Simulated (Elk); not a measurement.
# Magnetic state of TiAg from several starts, part 3 of 3

A self-consistent run ends on one state, which hangs on the start. Several orders of TiAg are started in Elk and their energies compared.

Elk 11.2.3 (patched build); PBEsol; all-electron APW+lo, Dirac cores, scalar-relativistic bands.

So far. Step 6 (Order 5, typed as no spin polarisation): It lies 2.40 meV a seeded atom over the first start. Step 7 (An attempt with other settings): Each count of the mesh must be at least 1.

## 9. The lowest state with spin–orbit coupling

Level of this step: PBEsol; all-electron APW+lo, Dirac cores, scalar-relativistic bands with second-variational spin-orbit coupling (Elk).

Orbital moments arise only with spin–orbit coupling, and measured moments hold them.

The run goes on from the saved lowest state, with the moments along the z axis of the cell.

elk.in reads:

```
tasks
  1
  15

xctype
  22

rgkmax
  7.0

nempty
  12

swidth
  0.003

reducebf
  0.5

epsengy
  1e-05

maxscl
  100

lmaxi
  3

spinpol
  .true.

spinorb
  .true.

cmagz
  .true.

sppath
  './'

avec
  5.48398521366 0.00000000000 0.00000000000
  0.00000000000 5.48398521366 0.00000000000
  0.00000000000 0.00000000000 15.40882682020

atoms
  2
  'Ti.in'
  2
  0.5000000000 0.5000000000 0.2500000000   0.000000 0.000000 -0.000030
  0.5000000000 0.5000000000 0.7500000000   0.000000 0.000000 0.000030
  'Ag.in'
  2
  0.0000000000 0.0000000000 0.0000000000   0.000000 0.000000 0.000000
  0.0000000000 0.0000000000 0.5000000000   0.000000 0.000000 0.000000

ngridk
  8 8 4
```

The run is started by

```bash
$ OMP_NUM_THREADS=4 elk
```

Numbers of over 12 decimals in the logs are rounded to 6 here.

Output:

```text
Warning(chksvso): spin-orbit splittings by the second variation are low [figures from our tests cut]: local-orbitals by j (lorbdm 7 and 8, zora) mend levels alone

--- INFO.OUT ---
┌─────────────────────────┐
│ Elk code version 11.2.3 │
└─────────────────────────┘

All units are atomic (Hartree, Bohr, etc.)

┌──────────────────────────────────────────┐
│ Ground-state run resuming from STATE.OUT │
└──────────────────────────────────────────┘

Lattice vectors :
   5.483985214       0.000000000       0.000000000
   0.000000000       5.483985214       0.000000000
   0.000000000       0.000000000       15.40882682

Species : 1 (Ti)
 parameters loaded from : Ti.in
 name : titanium
 nuclear charge    :   -22.00000000
 electronic charge :    22.00000000
 atomic mass :    87256.20317
 muffin-tin radius :    2.400000000
 number of radial points in muffin-tin :    993
 inner part over the whole radius :   0.9985722337E-02
 number on inner part of muffin-tin    :    699
 approximate nuclear radius :   0.6805665174E-04
 number of mesh points to nuclear radius :    325
 atomic positions (lattice), magnetic fields (Cartesian) :
  1 :   0.00000000  0.00000000  0.00000000    0.00000000  0.00000000  0.00000000
  2 :   0.00000000  0.00000000  0.50000000    0.00000000  0.00000000  0.00000000

Species : 2 (Ag)
 parameters loaded from : Ag.in
 name : silver
 nuclear charge    :   -47.00000000
 electronic charge :    47.00000000
 atomic mass :    196631.6998
 muffin-tin radius :    2.600000000
 number of radial points in muffin-tin :   1193
 inner part over the whole radius :   0.9869554211E-02
 number on inner part of muffin-tin    :    849
 approximate nuclear radius :   0.8648227117E-04
 number of mesh points to nuclear radius :    425
 atomic positions (lattice), magnetic fields (Cartesian) :
  1 :   0.50000000  0.50000000 -0.25000000    0.00000000  0.00000000  0.00000000
  2 :   0.50000000  0.50000000  0.25000000    0.00000000  0.00000000  0.00000000

Total number of atoms per unit cell :    4
Total muffin-tin volume :    263.0560249
 ratio of muffin-tin to unit cell volume :   0.5676571711

Spin treatment :
 spin-polarised
 spin-orbit coupling
 global magnetic field (Cartesian) :    0.000000000       0.000000000       0.000000000
 collinear magnetisation in z-direction

Number of Bravais lattice symmetries :   16
Number of crystal symmetries         :   16
Crystal has inversion symmetry
Real symmetric eigensolver will be used

k-point grid :      8     8     4
k-point offset :    0.000000000       0.000000000       0.000000000
k-point set is reduced with full crystal symmetry group
Total number of k-points :       45

Muffin-tin radius times maximum |G+k| :    7.000000000
 using average radius
Maximum |G+k| for APW functions       :    2.800000000
Maximum (1/2)|G+k|²                   :    3.920000000
Maximum |G| for potential and density :    12.00000000
Constant for pseudocharge density :    8
 order of it for each species :   15  15
 order of it for pair densities of each species (exact exchange by exxq0 0: 15) :    9  11
Radial integration step length :    1

G-vector grid sizes :     21    21    60
Number of G-vectors :    13551

Maximum angular momentum used for
 APW functions            :    8
 outer part of muffin-tin :    6
 inner part of muffin-tin :    3

Number of empty states         :     48
Total number of valence states :    160
Total number of core states    :     76

Third-order local-orbitals added for an l without core states : T
Total number of local-orbitals :     72

Exchange-correlation functional :     22     0     0
 PBEsol, Phys. Rev. Lett. 100, 136406 (2008)
 gradient requirement :    1
 generalised gradient approximation (GGA)

Smearing type :    3
 Fermi-Dirac
Smearing width :   0.3000000000E-02
Effective electronic temperature (K) :    947.3250744

Mixing type :    3
 Broyden mixing, J. Phys. A: Math. Gen. 17, L317 (1984)

Potential read in from STATE.OUT

┌──────────────────────────────┐
│ Self-consistent loop started │
└──────────────────────────────┘

[... earlier loops left out ...]

┌──────────────────┐
│ Loop number : 12 │
└──────────────────┘

Energies :
 Fermi                       :     0.270551
 sum of occupied eigenvalues :     -7360.8705967861
 electron kinetic            :      12841.940404932
 core electron kinetic       :      12310.786907899
 Coulomb                     :     -24801.010483855
 Coulomb potential           :     -19708.807577290
 nuclear-nuclear             :     -1501.9436225287
 electron-nuclear            :     -26935.310456356
 Hartree                     :      3636.2435950297
 Madelung                    :     -14946.606695210
 xc potential                :     -493.99120221210
 xc effective B-field        :    -0.12225551391659E-01
 external B-field            :      0.000000
 exchange                    :     -368.34830627632
 correlation                 :     -7.890057
 electron entropic           :    -0.38773666964428E-02
 total energy                :     -12335.312319559
 (external B-field energy excluded from total)

Density of states at Fermi energy :    129.2049174
 (states/Hartree/unit cell)

Estimated indirect band gap :   0.7107209048E-03
 from k-point 5 to k-point 3
Estimated direct band gap   :   0.1635916474E-02
 at k-point 5

Charges :
 core                        :    76.00000000
 valence                     :    62.00000000
 interstitial                :    5.255752740
 muffin-tins (core leakage)
  species : 1 (Ti)
   atom 1                    :    20.24774188     ( -0.2204206897E-06)
   atom 2                    :    20.24774188     ( -0.2204206897E-06)
  species : 2 (Ag)
   atom 1                    :    46.12438175     ( -0.3322782121E-06)
   atom 2                    :    46.12438175     ( -0.3322782121E-06)
 total in muffin-tins        :    132.7442473
 total calculated charge     :    138.0017289
 total charge                :    138.0000000
 error                       :   0.1728861035E-02

Moments :
 interstitial                :  -0.4246495798E-16
 muffin-tins
  species : 1 (Ti)
   atom 1                    :   0.4484397906
   atom 2                    :  -0.4484397906
  species : 2 (Ag)
   atom 1                    :  -0.4438069809E-23
   atom 2                    :  -0.4438069809E-23
 total in muffin-tins        :   0.1110222936E-15
 total moment                :   0.6855733561E-16

┌──────────────────────────────┐
│ Self-consistent loop stopped │
└──────────────────────────────┘

Wrote STATE.OUT
```

The job ended after 3.5 min (4 threads of Arm Neoverse V1, shared host; peak memory 0.47 GiB).

Spin moment in the muffin-tin sphere by atom:

```tsv
atom	spin moment in the muffin-tin sphere (μB)
Ti1	0.448
Ti2	-0.448
Ag3	0.000
Ag4	0.000
```

This step gave:

```yaml
density_of_states_at_the_fermi_level: 4.748 states/eV/cell
moment_between_the_spheres: 0 μB
magnetization: 0 μB
final_state: antiferromagnetic
```

Orbital moment <L> in the sphere by atom:

```tsv
atom	x (μB)	y (μB)	z (μB)	size
Ti1	0.0000	0.0000	-0.0071	0.0071
Ti2	0.0000	0.0000	0.0071	0.0071
Ag3	0.0000	0.0000	0.0000	0.0000
Ag4	0.0000	0.0000	0.0000	0.0000
```

## 10. Summary of results

| Property | Result |
| --- | --- |
| lowest state found | antiferromagnetic (typed antiferro q=(0,0,1/2) +-) |
| largest site moment | 0.449 μB |
| next state | ferromagnetic, 1.43 meV a seeded atom higher |
| energy gained by spin polarisation | 3.83 meV a seeded atom |
| with spin–orbit coupling: largest spin moment and its orbital moment | 0.448 and -0.00707 μB |

**Reading.** The lowest state found is antiferromagnetic, reached from the start antiferro q=(0,0,1/2) +-, with moments up to 0.449 μB. The two lowest states lie so close that the mesh, the functional or spin–orbit coupling could swap them. Spin polarisation gains little. 2 starts left the typed pattern (a sign turned or a seeded moment died), so such an energy belongs to the state reached, not the one typed. The orbital moment is almost quenched. Only 5 starts are shown; other collinear patterns, canted and longer-period orders are not.

[Logs and program files are shortened in this print: banners, set-up blocks, solver, clock and traceback lines can be left out without a mark of their own.]

[Logs are printed without paths, hosts, clocks, repeated set-up lines and the standing remarks that a program may print on its own settings, such as how far it seeks lower states.]

[Hosts, paths, dates, database ids (printed as entryN), source tags and the programs' standing remarks are cut or masked in the printed files.]

[Where a cell is said to come from a database of computed structures, the database is the Materials Project.]
